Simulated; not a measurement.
# MgF2 (P4_2/mnm): Lu_Mg, q = +1

How does the lattice of MgF2 (P4_2/mnm) respond to Lu_Mg at charge +1, and which states lie at the filling edge? The model is a cell of 72 host atoms with 1 Mg taken out and 1 Lu put in.

Program: an electronic-structure code. Level of theory: plane-wave PAW DFT, PBEsol; relaxation and single points of a defect supercell at fixed charge in a uniform background. Results are calculated unless marked as measured.

**1. Set-up**

The cell holds 72 atoms: 23 Mg, 48 F and 1 Lu. Cell: a = 9.279 Å, b = 9.279 Å, c = 9.191 Å, α = 90.0°, β = 90.0°, γ = 90.0°. It derives from MgF2 (space group P4_2/mnm). Nearest the centre at fractional (0.500, 0.500, 0.667): Lu68 at 0.00 Å, F15 at 1.99 Å, F71 at 1.99 Å, F28 at 2.00 Å, F54 at 2.00 Å, F34 at 2.00 Å, F48 at 2.00 Å, Mg62 at 3.06 Å. The cell carries charge +1.

Known beforehand: the electronic dielectric constant, (2.03, 2.03, 2.06), and the static one, (5.73, 5.73, 4.84), from a response run on this crystal (DFPT, PBEsol) at that run's own cell.

The cell's shortest repeat is 9.2 Å.

**2. Relaxing the atoms, PBEsol**

Each atom starts 0.05 Å or so off its site in a random direction: a symmetric start keeps its symmetry, and would miss off-centre moves and Jahn–Teller distortions. Forces are taken at one point at (¼, ¼, ¼). The cell holds 1 electron fewer than the neutral one, with a uniform background that keeps it neutral on the whole.

Input file qp1.relax/input.yaml:

```yaml
crystal:
  lattice:
    - [9.27873723, 0.0, 0.0]
    - [0.0, 9.27873723, 0.0]
    - [0.0, 0.0, 9.19092355]
  atoms:
    - { symbol: Mg, position: [0.25, 0.25, 0.16666667] }
    - { symbol: Mg, position: [0.0, 0.0, 0.0] }
    - { symbol: F, position: [0.34826869, 0.34826869, 0.0] }
    - { symbol: F, position: [0.40173131, 0.09826869, 0.16666667] }
    - { symbol: F, position: [0.15173131, 0.15173131, 0.0] }
    - { symbol: F, position: [0.09826869, 0.40173131, 0.16666667] }
    - { symbol: Mg, position: [0.25, 0.25, 0.5] }
    - { symbol: Mg, position: [0.0, 0.0, 0.33333333] }
    - { symbol: F, position: [0.34826869, 0.34826869, 0.33333333] }
    - { symbol: F, position: [0.40173131, 0.09826869, 0.5] }
    - { symbol: F, position: [0.15173131, 0.15173131, 0.33333333] }
    - { symbol: F, position: [0.09826869, 0.40173131, 0.5] }
    - { symbol: Mg, position: [0.25, 0.25, 0.83333333] }
    - { symbol: Mg, position: [0.0, 0.0, 0.66666667] }
    - { symbol: F, position: [0.34826869, 0.34826869, 0.66666667] }
    - { symbol: F, position: [0.40173131, 0.09826869, 0.83333333] }
    - { symbol: F, position: [0.15173131, 0.15173131, 0.66666667] }
    - { symbol: F, position: [0.09826869, 0.40173131, 0.83333333] }
    - { symbol: Mg, position: [0.25, 0.75, 0.16666667] }
    - { symbol: Mg, position: [0.0, 0.5, 0.0] }
    - { symbol: F, position: [0.34826869, 0.84826869, 0.0] }
    - { symbol: F, position: [0.40173131, 0.59826869, 0.16666667] }
    - { symbol: F, position: [0.15173131, 0.65173131, 0.0] }
    - { symbol: F, position: [0.09826869, 0.90173131, 0.16666667] }
    - { symbol: Mg, position: [0.25, 0.75, 0.5] }
    - { symbol: Mg, position: [0.0, 0.5, 0.33333333] }
    - { symbol: F, position: [0.34826869, 0.84826869, 0.33333333] }
    - { symbol: F, position: [0.40173131, 0.59826869, 0.5] }
    - { symbol: F, position: [0.15173131, 0.65173131, 0.33333333] }
    - { symbol: F, position: [0.09826869, 0.90173131, 0.5] }
    - { symbol: Mg, position: [0.25, 0.75, 0.83333333] }
    - { symbol: Mg, position: [0.0, 0.5, 0.66666667] }
    - { symbol: F, position: [0.34826869, 0.84826869, 0.66666667] }
    - { symbol: F, position: [0.40173131, 0.59826869, 0.83333333] }
    - { symbol: F, position: [0.15173131, 0.65173131, 0.66666667] }
    - { symbol: F, position: [0.09826869, 0.90173131, 0.83333333] }
    - { symbol: Mg, position: [0.75, 0.25, 0.16666667] }
    - { symbol: Mg, position: [0.5, 0.0, 0.0] }
    - { symbol: F, position: [0.84826869, 0.34826869, 0.0] }
    - { symbol: F, position: [0.90173131, 0.09826869, 0.16666667] }
    - { symbol: F, position: [0.65173131, 0.15173131, 0.0] }
    - { symbol: F, position: [0.59826869, 0.40173131, 0.16666667] }
    - { symbol: Mg, position: [0.75, 0.25, 0.5] }
    - { symbol: Mg, position: [0.5, 0.0, 0.33333333] }
    - { symbol: F, position: [0.84826869, 0.34826869, 0.33333333] }
    - { symbol: F, position: [0.90173131, 0.09826869, 0.5] }
    - { symbol: F, position: [0.65173131, 0.15173131, 0.33333333] }
    - { symbol: F, position: [0.59826869, 0.40173131, 0.5] }
    - { symbol: Mg, position: [0.75, 0.25, 0.83333333] }
    - { symbol: Mg, position: [0.5, 0.0, 0.66666667] }
    - { symbol: F, position: [0.84826869, 0.34826869, 0.66666667] }
    - { symbol: F, position: [0.90173131, 0.09826869, 0.83333333] }
    - { symbol: F, position: [0.65173131, 0.15173131, 0.66666667] }
    - { symbol: F, position: [0.59826869, 0.40173131, 0.83333333] }
    - { symbol: Mg, position: [0.75, 0.75, 0.16666667] }
    - { symbol: Mg, position: [0.5, 0.5, 0.0] }
    - { symbol: F, position: [0.84826869, 0.84826869, 0.0] }
    - { symbol: F, position: [0.90173131, 0.59826869, 0.16666667] }
    - { symbol: F, position: [0.65173131, 0.65173131, 0.0] }
    - { symbol: F, position: [0.59826869, 0.90173131, 0.16666667] }
    - { symbol: Mg, position: [0.75, 0.75, 0.5] }
    - { symbol: Mg, position: [0.5, 0.5, 0.33333333] }
    - { symbol: F, position: [0.84826869, 0.84826869, 0.33333333] }
    - { symbol: F, position: [0.90173131, 0.59826869, 0.5] }
    - { symbol: F, position: [0.65173131, 0.65173131, 0.33333333] }
    - { symbol: F, position: [0.59826869, 0.90173131, 0.5] }
    - { symbol: Mg, position: [0.75, 0.75, 0.83333333] }
    - { symbol: Lu, position: [0.5, 0.5, 0.66666667] }
    - { symbol: F, position: [0.84826869, 0.84826869, 0.66666667] }
    - { symbol: F, position: [0.90173131, 0.59826869, 0.83333333] }
    - { symbol: F, position: [0.65173131, 0.65173131, 0.66666667] }
    - { symbol: F, position: [0.59826869, 0.90173131, 0.83333333] }
  host:
    repeats: [2, 2, 3]
    atoms:
      - { symbol: Mg, position: [0.5, 0.5, 0.5] }
      - { symbol: Mg, position: [0.0, 0.0, 0.0] }
      - { symbol: F, position: [0.69653738, 0.69653738, 0.0] }
      - { symbol: F, position: [0.80346262, 0.19653738, 0.5] }
      - { symbol: F, position: [0.30346262, 0.30346262, 0.0] }
      - { symbol: F, position: [0.19653738, 0.80346262, 0.5] }
total_charge: 1
basis:
  ecutwfc: 420
  xc_grid: 2
hamiltonian:
  xc: pbesol
  pseudopotentials: { kind: paw, paw: { folder: soft_1 }, xc_functional: pbe }
kpoints:
  mp_grid: { grid: [1, 1, 1], shift: [0.25, 0.25, 0.25] }
scf:
  occupations: { method: fixed }
  max_iter: 100
output:
  forces: true
  charged_corrections:
    epsilon: [2.03, 2.03, 2.06]
    static_epsilon: [5.73, 5.73, 4.84]
    defect_position: [0.5, 0.5, 0.666667]
relax:
  f_tol: 0.02
  max_steps: 80
  random_displacement: { amplitude: 0.05, seed: 2377 }
checkpoint:
  write: "../qp1.relax.run"
  compress: false
  write_wavefunctions: true
  write_every: 100000
```

Command:

```sh
$ dft run input.yaml --threads 4 --pin off --max-ram 7536MiB --backend cpu --events-out ev --progress --plain --runs-dir out
```

Numbers of over 12 decimals in the logs are rounded to 6 here.

Log:

```text
[... repeated set-up lines and file paths are left out, and long positions are rounded to six places ...]
Engine: dft, aarch64-unknown-linux-gnu
Pseudopotentials: kind: paw
Pseudopotential: Mg, paw, valence charge 10, recommended cutoff 420 eV (normal), soft_1/Mg.paw
Pseudopotential: F, paw, valence charge 7, recommended cutoff 420 eV (normal), soft_1/F.paw
Pseudopotential: Lu, paw, valence charge 25, recommended cutoff 420 eV (normal), soft_1/Lu.paw
Functional definition: PBEsol
  exchange = pbesol_x
  correlation = pbesol_c
Crystal: 72 atoms, lattice volume = 791.292 Å³
Basis set: ecut = 420 eV, 15483 PW (Γ), exchange–correlation on 128×128×128 points (8 copies of the dense FFT grid, shifted against one another)
Bands: 367, of which v1, the nominal top of the filled ones, is band 295 counted from 1 (294 counted from 0)
Symmetry: 1 space group operations
k-points: 1
Non-local potential: Mg, projectors of the file, l = 0: 3, l = 1: 2, l = 2: 1
Non-local potential: F, projectors of the file, l = 0: 2, l = 1: 2, l = 2: 1
Non-local potential: Lu, projectors of the file, l = 0: 3, l = 1: 2, l = 2: 2, l = 3: 3
PAW form: soft (Blöchl's): semilocal exchange-correlation on the pseudo side does not see the compensation charge
PAW frozen core: Mg, regenerated for the run's functional, and the local potential with it (the file was generated under x = pbe(κ = 0.804, μ = 0.219515), c = pbe(β = 0.066725))
PAW frozen core: F, regenerated for the run's functional, and the local potential with it (the file was generated under x = pbe(κ = 0.804, μ = 0.219515), c = pbe(β = 0.066725))
PAW frozen core: Lu, regenerated for the run's functional, and the local potential with it (the file was generated under x = pbe(κ = 0.804, μ = 0.219515), c = pbe(β = 0.066725))
PAW one-centre angular grid: Mg, 110 points (default); XC on 64 Gauss nodes
PAW one-centre angular grid: F, 110 points (default); XC on 64 Gauss nodes
PAW one-centre angular grid: Lu, 590 points (default); XC on 64 Gauss nodes
Initial density: superposition of atomic densities (chi_scale 0.1, normalization cell, long waves kept (reshape's long-wave potential 0.63 eV rms))
Initial wavefunctions: pseudopotential atomic-orbital guess
Functional: x = pbesol(κ = 0.804, μ = 0.123457), c = pbesol(β = 0.046)
SCF iter   1: F=—  HF=-97191.969553 eV  |F-HF|=—  |Δ(HF+E_count)|=         —  Δρ=1.84e-1  dr2=4.99e2  ethr=3.10e-3  ⟨swp⟩=3.0  Hψ=1149  notcnv=0  defer=69
preconditioner: auto → Resta (q_TF=auto, 2.598 Å⁻¹)  ε∞=3.1  [insulator: Δε(μ)=0.046 eV  Ē_g=18.166 eV  n_scr=250 (ndim 8)  ℏωp=26.3 eV  f_vac=0.004  ε∞_Penn≈3.1]
SCF iter   2: F=—  HF=-97199.744016 eV  |F-HF|=—  |Δ(HF+E_count)|=    7.77e0  Δρ=5.55e-1  dr2=2.92e3  ethr=3.10e-3  ⟨swp⟩=5.0  Hψ=838  notcnv=0  defer=69  recentre
SCF iter   3: F=—  HF=-97170.888027 eV  |F-HF|=—  |Δ(HF+E_count)|=    2.89e1  Δρ=1.12e-1  dr2=9.15e1  ethr=3.10e-3  ⟨swp⟩=4.0  Hψ=747  notcnv=0  defer=67
SCF iter   4: F=—  HF=-97155.135164 eV  |F-HF|=—  |Δ(HF+E_count)|=    1.58e1  Δρ=7.97e-2  dr2=4.60e1  ethr=3.10e-3  ⟨swp⟩=3.0  Hψ=678  notcnv=0  defer=67
SCF iter   5: F=—  HF=-97142.627627 eV  |F-HF|=—  |Δ(HF+E_count)|=    1.25e1  Δρ=4.53e-2  dr2=1.57e1  ethr=3.10e-3  ⟨swp⟩=3.0  Hψ=824  notcnv=0  defer=68
SCF iter   6: F=—  HF=-97137.223556 eV  |F-HF|=—  |Δ(HF+E_count)|=    5.40e0  Δρ=1.56e-2  dr2=1.76e0  ethr=2.67e-3  ⟨swp⟩=3.0  Hψ=674  notcnv=0  defer=68
SCF iter   7: F=—  HF=-97136.785968 eV  |F-HF|=—  |Δ(HF+E_count)|=   4.38e-1  Δρ=8.57e-3  dr2=5.36e-1  ethr=2.98e-4  ⟨swp⟩=3.0  Hψ=674  notcnv=0  defer=70
SCF iter   8: F=—  HF=-97136.656446 eV  |F-HF|=—  |Δ(HF+E_count)|=   1.30e-1  Δρ=5.27e-3  dr2=1.95e-1  ethr=9.09e-5  ⟨swp⟩=3.0  Hψ=578  notcnv=0  defer=70
SCF iter   9: F=—  HF=-97136.610861 eV  |F-HF|=—  |Δ(HF+E_count)|=   4.56e-2  Δρ=3.42e-3  dr2=7.90e-2  ethr=3.31e-5  ⟨swp⟩=3.0  Hψ=669  notcnv=0  defer=70
SCF iter  10: F=—  HF=-97136.582122 eV  |F-HF|=—  |Δ(HF+E_count)|=   2.87e-2  Δρ=9.19e-4  dr2=4.06e-3  ethr=1.34e-5  ⟨swp⟩=4.0  Hψ=599  notcnv=0  defer=70
SCF iter  11: F=—  HF=-97136.582601 eV  |F-HF|=—  |Δ(HF+E_count)|=   4.80e-4  Δρ=2.12e-4  dr2=2.80e-4  ethr=6.89e-7  ⟨swp⟩=3.0  Hψ=666  notcnv=0  defer=70
SCF iter  12: F=—  HF=-97136.582453 eV  |F-HF|=—  |Δ(HF+E_count)|=   1.49e-4  Δρ=1.23e-4  dr2=1.06e-4  ethr=4.74e-8  ⟨swp⟩=3.0  Hψ=867  notcnv=0  defer=70
SCF iter  13: F=—  HF=-97136.582501 eV  |F-HF|=—  |Δ(HF+E_count)|=   4.80e-5  Δρ=4.68e-5  dr2=1.47e-5  ethr=1.79e-8  ⟨swp⟩=2.0  Hψ=574  notcnv=0  defer=70
SCF iter  14: F=-97136.582521 eV  HF=-97136.582521 eV  |F-HF|=4.81e-8  |Δ(HF+E_count)|=   2.04e-5  Δρ=1.30e-5  dr2=1.48e-6  ethr=1.69e-9  ⟨swp⟩=4.0  Hψ=1229  notcnv=0
SCF 1 converged in 14 iterations: F = -97136.582521 eV  dr2 = 1.48e-6
  greatest PAW one-centre occupation: 1.000 electrons in one spin orbital (limit 2), on the Mg atom at site 48 (counted from 0), in its partial waves of l = 0
relax step   1: F+E_penalty+E_count = -97136.58252110 eV  Δ(F+E_penalty+E_count) = +0.000e0 eV  max|allowed force component| = 2.406e0 eV/Å  Δτ_max = 0.0000 Å  (14 SCF iters, dr2 threshold 1.00e-5 eV, accepted)
[... the SCF cycles and remarks between the steps are left out from here to the last step ...]
relax step   2: F+E_penalty+E_count = -97138.07857420 eV  Δ(F+E_penalty+E_count) = -1.496e0 eV  max|allowed force component| = 1.087e0 eV/Å  Δτ_max = 0.1024 Å  (7 SCF iters, dr2 threshold 1.00e-4 eV, accepted)
relax step   3: F+E_penalty+E_count = -97138.58730094 eV  Δ(F+E_penalty+E_count) = -5.087e-1 eV  max|allowed force component| = 9.807e-2 eV/Å  Δτ_max = 0.0763 Å  (6 SCF iters, dr2 threshold 7.38e-5 eV, accepted)
relax step   4: F+E_penalty+E_count = -97138.59277129 eV  Δ(F+E_penalty+E_count) = -5.470e-3 eV  max|allowed force component| = 1.782e-2 eV/Å  Δτ_max = 0.0120 Å  (7 SCF iters, dr2 threshold 6.01e-7 eV, accepted)
iter 1 solved again at ethr=7.39e-12 eV; its pass at ethr=3.10e-3 eV (dr2=4.36e-8 eV) is discarded
SCF iter   1: F=—  HF=-97138.592591 eV  |F-HF|=—  |Δ(HF+E_count)|=         —  Δρ=3.42e-6  dr2=4.47e-8  ethr=7.39e-12  ⟨swp⟩=2.0  Hψ=1111  notcnv=0  defer=65
SCF iter   2: F=—  HF=-97138.592771 eV  |F-HF|=—  |Δ(HF+E_count)|=   1.81e-4  Δρ=1.80e-6  dr2=1.76e-8  ethr=7.39e-12  ⟨swp⟩=5.0  Hψ=1254  notcnv=0
SCF iter   3: F=-97138.592771 eV  HF=-97138.592771 eV  |F-HF|=1.83e-9  |Δ(HF+E_count)|=   6.05e-9  Δρ=8.67e-7  dr2=5.65e-9  ethr=2.99e-12  ⟨swp⟩=2.0  Hψ=944  notcnv=0
SCF 5 converged in 3 iterations: F = -97138.592771 eV  dr2 = 5.65e-9
relax step   5: F+E_penalty+E_count = -97138.59277129 eV  Δ(F+E_penalty+E_count) = -5.370e-9 eV  max|allowed force component| = 1.782e-2 eV/Å  Δτ_max = 0.0000 Å  (3 SCF iters, accepted)
NSCF: frozen V_eff on 1 k-points
the band table was solved once a step of the walk had ended and its energy, with any forces and stress, was formed, with the checks that follow a solve (1512 applications of the Hamiltonian). They found nothing against the state; [...]
SCF converged after 3 iterations
Free energy (F): -97138.592771 eV
Harris-Foulkes:  -97138.592771 eV  (|F-HF|=1.83e-9)
Internal energy: -97138.592771 eV  (E = F + TS)
E sigma→0 (E₀):  -97138.592771 eV
Fermi energy:    2.546336 eV
--- Per-component energies (eV) ---
  E_band       = -9526.709169
  E_kinetic    = 11591.576744
  E_local      = -72256.831407  (includes V_loc(G=0)·N_el)
  E_nonlocal   = 9379.198502
  E_hartree    = 25863.603350
  E_xc         = -4481.913907
  E_vxc        = -5774.540469  (∫ρ·V_xc dr)
  E_paw        = -23485.150262  (= ΣΔE_a)
  E_vpaw       = -4193.351231  (= ΣTr[D̂ρ^β])
  E_aug_tail   = 0.029897  (compensation charges beyond the density's cutoff)
  E_ewald      = -43753.688654
  E_core_change = 4.582966  (= ΣΔE_core)
  E_smearing   = -0.000000  (= −TS)
  E_closure    = 0.000000  (closes the sum)
  E_deformation_potential = 13.270980  (in the stress; not in F)
  Σ components = -97138.592771   (vs F -97138.592771, Δ=0.00e0)
--- Forces (eV/Å), atoms counted from 1 ---
  atom   1  Mg    -0.00260769    -0.00394582     0.00197972
  atom   2  Mg    -0.00002990     0.00406110     0.00471976
  [... 12 atoms left out ...]
  atom  15  F      0.01781835     0.01772176    -0.00023355
  [... 12 atoms left out ...]
  atom  28  F      0.00977417    -0.00832605     0.01320444
  [... 5 atoms left out ...]
  atom  34  F      0.00953585    -0.01061071    -0.01359787
  atom  35  F      0.00164659     0.00045410     0.00000133
  [... 12 atoms left out ...]
  atom  48  F     -0.01115494     0.01182759     0.01588315
  [... 5 atoms left out ...]
  atom  54  F     -0.01210814     0.01050750    -0.01532856
  [... 1 atom left out ...]
  atom  56  Mg    -0.00392617    -0.00167136     0.00306890
  [... 5 atoms left out ...]
  atom  62  Mg    -0.00203376    -0.00339592    -0.00256184
  [... 5 atoms left out ...]
  atom  68  Lu     0.00367518    -0.00455538    -0.00000063
  [... 2 atoms left out ...]
  atom  71  F     -0.01612713    -0.01620061     0.00028088
  [... 1 atom left out ...]
  max |Σ_I F_I| component: 2.43e-5 eV/Å
--- Charged-cell corrections in eV (Makov–Payne, q = +1.000 e, ε = [5.730, 5.730, 4.840]) ---
  F (periodic)     = -97138.592771  (uncorrected; the corrections below are reported, never added to it)
  E_corr1          = +0.406973  (monopole, q²α_M/2ε̄L, of the cell on which ε is isotropic)
  F Makov-Payne    = -97138.185799  (F + E_corr1; no measured alignment; for a localised charge, not one spread in a band: unchecked)
  no potential alignment in this run, which stands beside a crystal: run the host's input off dft write-host-input, and read the two finished runs by dft place-levels (neither reads a slab, a wire or a sheet, whose cell leaves a vacuum)
--- Band table (eV) ---
  k-point 0: bands = ["-68.0031", "-68.0007", "-67.8267", "-67.8262", [... 359 left out ...] "18.1289", "18.1586", "18.1782", "18.2026"]
--- Relaxed structure (5 steps of the walk, 5 accepted, 0 SCFs on fresh bases) ---
  F+E_penalty+E_count = -97138.59277129 eV   max|allowed force component| = 1.782e-2 eV/Å
  atoms:
    - { symbol: Mg, position: [0.251368, 0.250859, 0.166803] }
    - { symbol: Mg, position: [0.000474, -0.000135, 0.002303] }
    [... 12 atoms left out ...]
    - { symbol: F, position: [0.340429, 0.339916, 0.666836] }
    [... 12 atoms left out ...]
    - { symbol: F, position: [0.398842, 0.601489, 0.487726] }
    [... 5 atoms left out ...]
    - { symbol: F, position: [0.398913, 0.601538, 0.846005] }
    - { symbol: F, position: [0.158880, 0.647645, 0.666841] }
    [... 12 atoms left out ...]
    - { symbol: F, position: [0.601910, 0.398434, 0.487982] }
    [... 5 atoms left out ...]
    - { symbol: F, position: [0.602014, 0.398499, 0.845704] }
    [... 1 atom left out ...]
    - { symbol: Mg, position: [0.500566, 0.499885, 0.009366] }
    [... 5 atoms left out ...]
    - { symbol: Mg, position: [0.500456, 0.499912, 0.324333] }
    [... 5 atoms left out ...]
    - { symbol: Lu, position: [0.500182, 0.500125, 0.666855] }
    [... 2 atoms left out ...]
    - { symbol: F, position: [0.660389, 0.659899, 0.666880] }
    [... 1 atom left out ...]
```

It took 94 s on 4 threads of Arm Neoverse V1, shared host; peak memory 1.9 GiB.

The steps of the relaxation:

| step | energy less that of the first step (eV) | largest force component (eV/Å) |
| --- | --- | --- |
| 1 | 0.0000 | 2.4062 |
| 2 | -1.4961 | 1.0869 |
| 3 | -2.0048 | 0.0981 |
| 4 | -2.0102 | 0.0178 |
| 5 | -2.0102 | 0.0178 |

The atoms that moved most (Å, from the sites as typed, ahead of the random displacement, the mean shift of all atoms taken out):

| atom | dx | dy | dz | length |
| --- | --- | --- | --- | --- |
| F34 | -0.030 | 0.031 | 0.115 | 0.123 |
| F28 | -0.031 | 0.031 | -0.114 | 0.122 |
| F54 | 0.031 | -0.029 | 0.112 | 0.120 |
| F48 | 0.030 | -0.030 | -0.112 | 0.120 |
| F15 | -0.077 | -0.077 | 0.000 | 0.109 |
| F71 | 0.076 | 0.076 | 0.000 | 0.108 |
| Mg7 | -0.069 | -0.069 | -0.035 | 0.103 |
| Mg67 | 0.069 | 0.068 | 0.035 | 0.103 |

The largest force component ends at 0.0178 eV/Å, within the tolerance of 0.02 eV/Å. The energy fell by 2.01 eV, counted from the randomly displaced start.

Neighbours of Lu68 at the end:

| atom | distance (Å) |
| --- | --- |
| F15 | 2.099 |
| F71 | 2.099 |
| F28 | 2.116 |
| F34 | 2.116 |
| F54 | 2.118 |
| F48 | 2.118 |
| Mg56 | 3.148 |
| Mg62 | 3.148 |

(Continued in part 2 of 2.)

[Logs are printed without paths, hosts, clocks, repeated set-up lines and the standing remarks that a program may print on its own settings, such as how far it seeks lower states.]

[Hosts, paths, dates, database ids (printed as entryN), source tags and the programs' standing remarks are cut or masked in the printed files.]

[A defect's name tells the site on which it was built; relaxed atoms can leave that site.]

[For some hosts the program warned that the k-mesh of the response run may be too coarse for force constants and the static dielectric constant; such warnings are not shown here.]
